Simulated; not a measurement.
System: Gd2CCl, space group R-3m.

It takes space group R-3m (No. 166, trigonal). Conventional cell: a = 3.697 Å, b = 3.697 Å, c = 20.573 Å, α = 90.00°, β = 90.00°, γ = 120.00°. Gd has 3 C at 2.50 Å and 3 Cl at 3.02 Å nearest. Nearest to C lie 6 Gd at 2.50 Å. Cl has 6 Gd at 3.02 Å nearest. Farther neighbours and most contacts between anions are not listed.

```
Gd C Cl
1.0
     1.84853    1.06725    6.85772
    -1.84853    1.06725    6.85772
     0.00000   -2.13450    6.85772
Gd C Cl
2 1 1
Direct
  0.77051 0.77051 0.77051
  0.22949 0.22949 0.22949
  0.50000 0.50000 0.50000
  0.00000 0.00000 0.00000
```

Level of theory: PBEsol with U = 6 eV on Gd f; plane-wave spin-polarised DFT, collinear, default PAW files, self-consistent single point. Run with cutoff 420 eV, 12×12×12 k-mesh, Fermi-Dirac occupations, smearing width 0.1 eV, search for lower states off, initial order ferro ++, supercell matrix ([1, 0, 0], [0, 1, 0], [0, 0, 1]), start orbitals atoms, PAW set soft 2, starting moments 7 7 0 0 μB. The run is spin-polarised. Functional: PBEsol with U = 6 eV on Gd f. The cell is a computed entry of a database, at its computed volume; whether it is the phase that this substance takes at low temperature was not checked, so the results belong to this structure alone. The program's own search for lower states was off in the run that this rests on. The 4f shell is half filled, so it carries no orbital moment to first order.

Question: What does the calculation give for the site moment?

By Hund's rule a half-filled 4f shell holds seven parallel spins, so Gd carries about 7 μB. The site moments add up to 13.82 μB, near the cell's 14.46 μB; the rest lies between the atoms. Symmetry leaves 3 kinds of site among the 4 atoms, and equivalent atoms carry values of equal size. Of the site moment by atom, the largest in size is 6.99 μB, on Gd1.

Site moment by atom:

| atom | site moment (μB) |
| --- | --- |
| Gd1 | 6.99 |
| Gd2 | 6.99 |
| C3 | -0.15 |
| Cl4 | -0.01 |

Cost of the run (SCF, PBEsol+U, spin-polarised, Gd2CCl, 4 atoms, k-mesh 12×12×12, cutoff 420 eV): 44 s of wall time on 4 threads of Intel Xeon Platinum 8259CL at 2.50GHz (Skylake/Cascade Lake), shared host.

[Logs and program files are shortened in this print: banners, set-up blocks, solver, clock and traceback lines can be left out without a mark of their own.]

[Logs are printed without paths, hosts, clocks, repeated set-up lines and the standing remarks that a program may print on its own settings, such as how far it seeks lower states.]

[Hosts, paths, dates, database ids (printed as entryN), source tags and the programs' standing remarks are cut or masked in the printed files.]

[Where a cell is said to come from a database of computed structures, the database is the Materials Project.]
